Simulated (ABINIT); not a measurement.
Related calculations, starting from Li2O (Fm-3m).

It takes space group Fm-3m (No. 225, cubic). Conventional cell: a = 4.610 Å, b = 4.610 Å, c = 4.610 Å, α = 90.00°, β = 90.00°, γ = 90.00°. Nearest to Li lie 4 O at 2.00 Å. Nearest to O lie 8 Li at 2.00 Å. Farther neighbours and most contacts between anions are not listed.

```
Li O
1.0
     0.00000    2.30500    2.30500
     2.30500    0.00000    2.30500
     2.30500    2.30500    0.00000
Li O
2 1
Direct
  0.25000 0.25000 0.25000
  0.75000 0.75000 0.75000
  0.00000 0.00000 0.00000
```

The cell and positions come from the Crystallography Open Database and are kept as given unless a step says otherwise.

Binding of the lowest exciton below the direct gap on several meshes. The term is the screened Coulomb energy of one cell of the mesh. Program: ABINIT 10.8.3.

| run | mesh cell's Coulomb term (eV) | binding (eV) |
| --- | --- | --- |
| 12×12×12 | 0.4026 | 0.844 |
| 8×8×8 | 0.6039 | 0.876 |
| 6×6×6 | 0.8052 | 0.975 |

Fit the values against the mesh cell's Coulomb term by a straight line and predict the withheld run, 10×10×10 (mesh cell's Coulomb term = 0.4831). How good is the prediction?

Least squares: the means are x = 0.6039 and y = 0.898 eV; Σ(x − x̄)(y − ȳ) = 0.02643 and Σ(x − x̄)² = 0.08104, so the slope is 0.3261.

binding: 0.701 +0.3261 x eV, with an r.m.s. residual of 0.016 eV. It predicts 0.859 eV; the run gave 0.851 eV, a miss of −0.008 eV, 6 % of the range of the series. The prediction is good.

With all rows in place the slope between neighbours lies between +0.09079 and +0.4904, so the series is no line and its intercept is not to be trusted; the two rows nearest to it give 0.807 eV.

Limits: not at the basis limit.

Measured cost of this study's runs, whether or not they are used above (ABINIT, LDA, Li2O, 3 atoms, cutoff 36 Ha), all on 4 MPI ranks of Arm Neoverse V1, shared host:

| run | k-mesh | bands | empty bands | screening cutoff | wall time |
| --- | --- | --- | --- | --- | --- |
| SCF | 8×8×8 | – | – | – | 6.9 s |
| states at fixed density | 6×6×6 | 69 | – | – | 21 s |
| BSE | 6×6×6 | 7 | 1 | 3 Ha | 8.8 s |
| states at fixed density | 8×8×8 | 18 | – | – | 4.7 s |
| BSE | 8×8×8 | 7 | 1 | 3 Ha | 49 s |
| states at fixed density | 10×10×10 | 18 | – | – | 6.3 s |
| BSE | 10×10×10 | 7 | 1 | 3 Ha | 3.9 min |
| states at fixed density | 12×12×12 | 18 | – | – | 8.5 s |
| BSE | 12×12×12 | 7 | 1 | 3 Ha | 15 min |

Each time is that of one step. Some steps read the files of earlier runs, which need not all be listed here.

[Paths, hosts, dates, memory and timing lines, banners, echoed tables and standing remarks are left out of the program output.]

[Logs are printed without paths, hosts, clocks, repeated set-up lines and the standing remarks that a program may print on its own settings, such as how far it seeks lower states.]

[Runs of the session that timed out or met a known fault of the program may be left out.]

[Hosts, paths, dates, database ids (printed as entryN), source tags and the programs' standing remarks are cut or masked in the printed files.]

[G0W0 gaps are taken among the corrected bands and points alone; a level outside them can change the order at an edge.]

[Where the unnamed code stands beside ABINIT at settings called matched, ABINIT's density can come from a denser mesh and the files from another edition; pairs whose starting gaps differed by over 0.03 eV were left out, so agreement reads better than it is.]
